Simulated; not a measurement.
The compound is Li2CrCl4 (C2/m).

It takes space group C2/m (No. 12, monoclinic). The conventional cell has a = 7.487 Å, b = 10.154 Å, c = 3.798 Å, α = 90.00°, β = 95.47°, γ = 90.00°. Nearest to Li lie 6 Cl at 2.54 to 2.79 Å. Nearest to Cr lie 6 Cl at 2.40 to 2.85 Å. Cl has 2 Cr at 2.40 to 2.85 Å and 2 Li at 2.54 Å nearest. Nearest to Cl lie 1 Cr at 2.40 Å and 4 Li at 2.54 to 2.79 Å. Farther neighbours and most contacts between anions are not listed.

```xyz
7
Lattice="2.6097 5.0772 2.6840 2.6097 -5.0772 2.6840 2.4579 0.0000 -2.8952" Properties=species:S:1:pos:R:3 pbc="T T T"
Li    2.5338   -2.5386   -0.1056
Li    2.5338    2.5386   -0.1056
Cr    0.0000    0.0000    0.0000
Cl    2.4030    0.0000   -0.0463
Cl    2.6097   -2.6730    2.6840
Cl    5.2742    0.0000    2.5191
Cl    2.6097    2.6730    2.6840
```

The cell and positions are those that the Materials Project relaxed with its own functionals (PBE, PBE+U or r2SCAN), kept fixed. The program's search for lower electronic states was switched off, so nothing shows that the state found is the lowest. PAW set soft_2, made with PBE.

A constrained-RPA run (non-magnetic LDA; Cr t2g + anion p, bands v14 to c1, 2×2×4 mesh, medium accuracy) builds 15 functions on bands 6.5 eV wide, with 28.0 electrons in the window. The bare on-site interaction is 18.2 eV and the bare J 0.65 eV.

**Question.** What U and J survive the screening?

On the Cr t2g shell, U = 2.65 eV (15 % of the bare value), U′ = 1.68 eV, J = 0.42 eV.

The parent state is non-magnetic and the interaction static (zero frequency); U depends on the window and the orbitals, so it belongs to this model alone. A window that holds the anion p bands defines a model with explicit ligands; its U belongs to that model and is not the U of DFT+U. Coarse meshes can leave U off its limit, most where the target bands are metallic.

Cost of the run (SCF and constrained RPA, LDA, Li2CrCl4, 7 atoms, k-mesh 4×4×6, cutoff 420 eV, screening k-mesh 2×2×4): 5.8 min of wall time on 4 threads of Arm Neoverse V2, shared host.

[Paths, hosts, dates, memory and timing lines, banners, echoed tables and standing remarks are left out of the program output.]

[Logs are printed without paths, hosts, clocks, repeated set-up lines and the standing remarks that a program may print on its own settings, such as how far it seeks lower states.]

[Runs of the session that timed out or met a known fault of the program may be left out.]

[Hosts, paths, dates, database ids (printed as entryN), source tags and the programs' standing remarks are cut or masked in the printed files.]
